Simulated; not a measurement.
# Starting-point dependence of the GW gap of BiOBr (P4/nmm)

One-shot GW is not self-consistent; how far does the start matter for BiOBr (P4/nmm)?

Program: an electronic-structure code. Level of theory: G0W0 on several functionals, plane waves, PAW. Results are calculated unless marked as measured.

The database entry behind the starting cell differs from later determinations by our own check (0.1 to 0.3 % short, probably kX units), so it need not match the best structure at ambient conditions.

## (1) The starting structure

The structure is tetragonal, space group P4/nmm (No. 129). Conventional cell: a = 3.916 Å, b = 3.916 Å, c = 8.077 Å, α = 90.00°, β = 90.00°, γ = 90.00°. Nearest to Bi lie 4 O at 2.32 Å and 4 Br at 3.18 Å. Br has 4 Bi at 3.18 Å nearest. Nearest to O lie 4 Bi at 2.32 Å. Farther neighbours and most contacts between anions are not listed.

The cell and positions come from the Crystallography Open Database and are kept as given unless a step says otherwise. Spin-orbit coupling is left out unless a step names it. The default PAW set here is soft_2. Its files were made with PBE.

## (2) G0W0 on LDA

G0W0 replaces the xc potential by the self-energy, built once from these orbitals. Only a window of levels is corrected, while the sums run over the empty bands that the input names.

This step: G0W0 on LDA, plane waves, PAW.

Contents of input.yaml:

```yaml
crystal:
  lattice:
    - [3.916, 0.0, 0.0]
    - [0.0, 3.916, 0.0]
    - [0.0, 0.0, 8.077]
  atoms:
    - { symbol: Bi, position: [0.0, 0.5, 0.154] }
    - { symbol: Bi, position: [0.5, 0.0, 0.846] }
    - { symbol: Br, position: [0.0, 0.5, 0.653] }
    - { symbol: Br, position: [0.5, 0.0, 0.347] }
    - { symbol: O, position: [0.0, 0.0, 0.0] }
    - { symbol: O, position: [0.5, 0.5, 0.0] }
kpoints:
  mp_grid: { grid: [4, 4, 2] }
hamiltonian:
  xc: lda
scf:
  occupations: { method: fixed }
gw:
  n_empty_bands: 1111
  ecut_chi: 250.0
  qp_bands: [v2, c2]
  qp_kpoints: band_edges
  screening: { model: contour_deformation }
```

Started as:

```console
$ dft run input.yaml --threads 3 --pin off --max-ram 64512MiB --backend cuda --events-out ev --progress --plain --runs-dir out --devices 1 --max-vram 24GiB  # rebuilt from the run's record
```

Numbers of over 12 decimals in the logs are rounded to 6 here.

Output:

```text
GPUs: using 1 of 1 available (devices: 1).
Engine: dft, x86_64-unknown-linux-gnu
Pseudopotentials: kind: paw
Pseudopotential: Bi, paw, valence charge 15, recommended cutoff 420 eV (normal), Bi.paw
Pseudopotential: Br, paw, valence charge 7, recommended cutoff 420 eV (normal), Br.paw
Pseudopotential: O, paw, valence charge 6, recommended cutoff 420 eV (normal), O.paw
Functional definition: SPW92
  exchange = slater_x
  correlation = pw_c
device memory: the entry about to start is reckoned to put 1.5 GiB on a device that reports 76.3 GiB free (of which the cap on the GPU budget leaves the run 24.0 GiB)
GPU FFT provider: cuFFT
GPU libraries: cuBLAS 13.8.2, cuFFT 12.4.0, cuSOLVER 12.3.4
Crystal: 6 atoms, lattice volume = 123.861 Å³
Basis set: ecut = 420 eV, 2419 PW (Γ)
Bands: 34, of which v1, the nominal top of the filled ones, is band 28 counted from 1 (27 counted from 0)
Symmetry: 16 space group operations
Space group: P4/nmm (ITA 129), of the structure as read, at distance tolerance 5.0e-5 Å
k-points: 12 of 32
Non-local potential: Bi, projectors of the file, l = 0: 2, l = 1: 2, l = 2: 2, l = 3: 2
Non-local potential: Br, projectors of the file, l = 0: 2, l = 1: 2, l = 2: 2
Non-local potential: O, projectors of the file, l = 0: 2, l = 1: 2, l = 2: 1
PAW form: soft (Blöchl's): semilocal exchange-correlation on the pseudo side does not see the compensation charge
PAW frozen core: Bi, regenerated for the run's functional, and the local potential with it (the file was generated under x = pbe(κ = 0.804, μ = 0.219515), c = pbe(β = 0.066725))
PAW frozen core: Br, regenerated for the run's functional, and the local potential with it (the file was generated under x = pbe(κ = 0.804, μ = 0.219515), c = pbe(β = 0.066725))
PAW frozen core: O, regenerated for the run's functional, and the local potential with it (the file was generated under x = pbe(κ = 0.804, μ = 0.219515), c = pbe(β = 0.066725))
PAW one-centre angular grid: Bi, 590 points (default); XC on 64 Gauss nodes
PAW one-centre angular grid: Br, 110 points (default); XC on 64 Gauss nodes
PAW one-centre angular grid: O, 110 points (default); XC on 64 Gauss nodes
Initial density: superposition of atomic densities (neutral atoms: chi_scale 0, normalization atom), corrected by the library's trained network
Initial wavefunctions: pseudopotential atomic-orbital guess
GPU buffer pool allocated for 39366 grid points (all kernels)
GPU transforms: local potential and band sums: pruned to the plane-wave sphere, on 27×27×54
Functional: x = slater, c = lda
SCF iter   1: F=—  HF=-30671.921999 eV  |F-HF|=—  |Δ(HF+E_count)|=         —  Δρ=1.12e-2  dr2=1.43e-1  ethr=1.77e-3  ⟨swp⟩=5.1  Hψ=1557  notcnv=0  defer=45
preconditioner: auto → Resta (q_TF=auto, 2.390 Å⁻¹)  ε∞=3.4  [insulator: Δε(μ)=2.061 eV  Ē_g=16.278 eV  n_scr=30 (ndim 8)  ℏωp=25.0 eV  f_vac=0.002  ε∞_Penn≈3.4]
SCF iter   2: F=—  HF=-30671.897497 eV  |F-HF|=—  |Δ(HF+E_count)|=   2.45e-2  Δρ=5.98e-3  dr2=5.05e-2  ethr=2.55e-4  ⟨swp⟩=2.0  Hψ=745  notcnv=0  defer=47
SCF iter   3: F=—  HF=-30671.889279 eV  |F-HF|=—  |Δ(HF+E_count)|=   8.22e-3  Δρ=2.06e-3  dr2=4.06e-3  ethr=9.01e-5  ⟨swp⟩=2.2  Hψ=557  notcnv=0  defer=48
SCF iter   4: F=—  HF=-30671.888269 eV  |F-HF|=—  |Δ(HF+E_count)|=   1.01e-3  Δρ=5.51e-4  dr2=2.81e-4  ethr=7.26e-6  ⟨swp⟩=2.4  Hψ=565  notcnv=0  defer=48
SCF iter   5: F=—  HF=-30671.888215 eV  |F-HF|=—  |Δ(HF+E_count)|=   5.41e-5  Δρ=1.02e-4  dr2=1.27e-5  ethr=5.02e-7  ⟨swp⟩=2.5  Hψ=546  notcnv=0  defer=34
SCF iter   6: F=—  HF=-30671.888215 eV  |F-HF|=—  |Δ(HF+E_count)|=   7.65e-8  Δρ=2.17e-5  dr2=5.89e-7  ethr=2.26e-8  ⟨swp⟩=2.1  Hψ=552  notcnv=0  defer=25
SCF iter   7: F=-30671.888215 eV  HF=-30671.888215 eV  |F-HF|=5.99e-9  |Δ(HF+E_count)|=   1.31e-7  Δρ=3.17e-6  dr2=1.53e-8  ethr=1.79e-10  ⟨swp⟩=10.0  Hψ=1749  notcnv=0
SCF 1 converged in 7 iterations: F = -30671.888215 eV  dr2 = 1.53e-8
  greatest PAW one-centre occupation: 0.991 electrons in one spin orbital (limit 2), on the Bi atom at site 1 (counted from 0), in its partial waves of l = 2
device memory: the entry about to start is reckoned to put 2.1 GiB on a device that reports 75.7 GiB free (of which the cap on the GPU budget leaves the run 24.0 GiB)
NSCF: frozen V_eff on 12 k-points
the band table was solved once the SCF had ended and its energy, with any forces and stress, was formed, with the checks that follow a solve (1653 applications of the Hamiltonian). They found nothing against the state; the energy, forces and stress were not computed again (output.eigenvalues in the input reference)
device memory: the entry about to start is reckoned to put 5.8 GiB on a device that reports 75.4 GiB free (of which the cap on the GPU budget leaves the run 24.0 GiB)
NSCF: frozen V_eff on 12 k-points
G₀W₀ screening: q 1/12
[... further progress lines ...]
SCF converged after 7 iterations
Free energy (F): -30671.888215 eV
Harris-Foulkes:  -30671.888215 eV  (|F-HF|=5.99e-9)
Internal energy: -30671.888215 eV  (E = F + TS)
E sigma→0 (E₀):  -30671.888215 eV
Fermi energy:    7.174507 eV
--- Per-component energies (eV) ---
  E_band       = -239.493386
  E_kinetic    = 1219.291393
  E_local      = -5452.938467  (includes V_loc(G=0)·N_el)
  E_nonlocal   = 1379.505122
  E_hartree    = 1989.920580
  E_xc         = -970.778609
  E_vxc        = -688.185468  (∫ρ·V_xc dr)
  E_paw        = -25321.059286  (= ΣΔE_a)
  E_vpaw       = -677.018285  (= ΣTr[D̂ρ^β])
  E_aug_tail   = 0.003956  (compensation charges beyond the density's cutoff)
  E_ewald      = -3516.430001
  E_core_change = 0.597096  (= ΣΔE_core)
  E_smearing   = -0.000000  (= −TS)
  E_closure    = -0.000000  (closes the sum)
  Σ components = -30671.888215   (vs F -30671.888215, Δ=0.00e0)
--- Band table (eV; the first three rows and the last of 12) ---
  k-point 0: bands = [... 24 lower, 6.2362, 6.5048, 6.5048, 6.5707, 9.5218, 10.4335, 12.1099, 12.1099, ... 2 higher]
  k-point 1: bands = [... 24 lower, 6.2999, 6.8204, 6.8204, 7.1240, 9.3333, 9.6153, 11.9342, 11.9342, ... 2 higher]
  k-point 2: bands = [... 24 lower, 6.6604, 6.7123, 6.9511, 7.1346, 11.0739, 11.3341, 11.3982, 11.8780, ... 2 higher]
  k-point 11: bands = [... 24 lower, 6.1493, 6.1493, 6.2252, 6.2252, 11.2205, 11.2205, 12.4909, 12.4909, ... 2 higher]
--- G₀W₀: contour deformation, 7 samples at zero and on the imaginary axis and 1 off it, 32 q-points, 1111 empty bands' worth ---
  eigenvalues of the whole cell's RPA ε∞ on this k-mesh (on a slab, of 1 + 4πα/V) = 5.5646, 7.5161, 7.5161; static W/v taken at q = 0 is 0.145446
  bands read: the sum over 1139 bands ends inside a degenerate multiplet in 6 slots, whose members it reads at an even weight; the widest, k=4: bands 1139 to 1140 (counted from 1) at 1/2 each
  gw.qp_kpoints: band_edges: 10 of 12 stored k-points solved, in 1 pass; an edge of the gap read off the rows below is read off those points alone
    valence top: of the k-points left out ik 8 came nearest to being solved in a further pass, in band 28 (counted from 1, as in the quasiparticle table): it holds the edge there only if its correction is more favourable than any solved in that band by at least 0.804 eV; those differ by 0.200 eV
    conduction bottom: of the k-points left out ik 8 came nearest to being solved in a further pass, in band 29 (counted from 1, as in the quasiparticle table): it holds the edge there only if its correction is more favourable than any solved in that band by at least 1.867 eV; those differ by 0.174 eV
    ik  band        ε_KS         Σx   Σc(E_QP)       V_xc       Z   E_QP_lin       E_QP  E_QP is
     0    27      6.5048   -19.6303     2.4599   -16.3601  0.7461     5.6809     5.6945  root
     0    28      6.5707   -18.6337     1.8897   -15.9482  0.7561     5.7621     5.7749  root
     0    29      9.5218   -10.5123    -3.9018   -14.8926  0.8026    10.0028    10.0004  root
     0    30     10.4335   -10.8693    -3.8378   -15.1485  0.7940    10.8772    10.8749  root
     1    27      6.8204   -19.9977     2.4168   -16.7301  0.7489     5.9554     5.9697  root
     1    28      7.1240   -19.7846     1.9681   -16.9514  0.7574     6.2452     6.2590  root
     1    29      9.3333    -9.7949    -3.7171   -13.9245  0.8045     9.7475     9.7458  root
     1    30      9.6153    -9.4705    -3.9999   -13.9999  0.8087    10.1478    10.1449  root
     2    27      6.9511   -20.8105     2.6417   -17.3696  0.7451     6.1396     6.1519  root
     2    28      7.1346   -20.5164     2.0870   -17.6481  0.7546     6.3428     6.3533  root
     2    29     11.0739   -11.4436    -3.9747   -16.0045  0.7838    11.6646    11.6601  root
     2    30     11.3341   -10.6789    -4.2286   -15.4648  0.7869    11.8956    11.8914  root
     3    27      6.8730   -19.9375     2.3970   -16.6756  0.7496     5.9935     6.0082  root
     3    28      7.0329   -21.0061     2.0087   -18.3283  0.7542     6.3567     6.3638  root
     3    29     10.8733   -11.4373    -3.8906   -15.8345  0.7842    11.3832    11.3798  root
     3    30     11.1217   -11.0268    -4.0649   -15.6490  0.7873    11.6832    11.6790  root
     4    27      7.1305   -21.1826     2.0923   -18.3950  0.7535     6.4274     6.4352  root
     4    28      7.1305   -21.1826     2.0923   -18.3950  0.7535     6.4274     6.4352  root
     4    29     11.5122   -11.3802    -3.9715   -15.9012  0.7837    12.0655    12.0616  root
     4    30     11.5122   -11.3802    -3.9715   -15.9012  0.7837    12.0655    12.0616  root
     5    27      7.1745   -21.0850     2.1737   -18.1972  0.7527     6.4520     6.4604  root
     5    28      7.1745   -21.0850     2.1737   -18.1972  0.7527     6.4520     6.4604  root
     5    29     11.3309   -10.9580    -3.9464   -15.4405  0.7886    11.8705    11.8670  root
     5    30     11.3309   -10.9580    -3.9464   -15.4405  0.7886    11.8705    11.8670  root
[...]
9    27      6.7835   -20.0024     2.4087   -16.7713  0.7486     5.9478     5.9611  root
     9    28      6.7835   -20.0024     2.4087   -16.7713  0.7486     5.9478     5.9611  root
     9    29     10.8147   -11.5554    -3.7977   -15.8513  0.7892    11.3158    11.3130  root
     9    30     10.8147   -11.5554    -3.7977   -15.8513  0.7892    11.3158    11.3130  root
    10    27      6.4978   -19.8763     2.5936   -16.4133  0.7429     5.6116     5.6284  root
    10    28      6.4978   -19.8763     2.5936   -16.4133  0.7429     5.6116     5.6284  root
    10    29     10.5245   -10.4290    -3.8622   -14.7464  0.7990    10.9818    10.9796  root
    10    30     10.5245   -10.4290    -3.8622   -14.7464  0.7990    10.9818    10.9796  root
```

The job ended after 57 s (1 × NVIDIA H100 80GB HBM3 (shared by 3 runs) with 3 threads of AMD EPYC 7R13 (Zen 3), shared host; peak memory 3.9 GiB; 2.2 min of CPU time).

The column dr2 measures how far the density is from self-consistency, as an energy; F and HF (Harris–Foulkes) agree once it is small.

Numbers from this step:

- bands summed: 1139
- RPA ε∞ on this mesh (eigenvalues): 5.565, 7.516, 7.516
- plane waves in the screening matrix: 1109
- q-points in the mesh: 32
- G0W0 gap on the mesh: 3.285 eV
- k of the valence top: 0, -0.5, -0.5
- k of the conduction bottom: 0, 0, -0.5
- starting gap on the mesh: 2.159 eV
- Z at the valence top: 0.7527
- Z at the conduction bottom: 0.8045
- least direct G0W0 gap on the computed points: 3.487 eV

The gap on the mesh goes from 2.16 eV to 3.29 eV, a correction of +1.13 eV. Between the two edge states, bare exchange in place of the xc potential would open the gap by 7.02 eV, and correlation takes back 5.89 eV.

[end of part 1 of 2]

[Paths, hosts, dates, memory and timing lines, banners, echoed tables and standing remarks are left out of the program output.]

[Logs are printed without paths, hosts, clocks, repeated set-up lines and the standing remarks that a program may print on its own settings, such as how far it seeks lower states.]

[Runs of the session that timed out or met a known fault of the program may be left out.]

[Cells called generated may have been cut or substituted from an entry of the Crystallography Open Database or the Materials Project.]

[Hosts, paths, dates, database ids (printed as entryN), source tags and the programs' standing remarks are cut or masked in the printed files.]
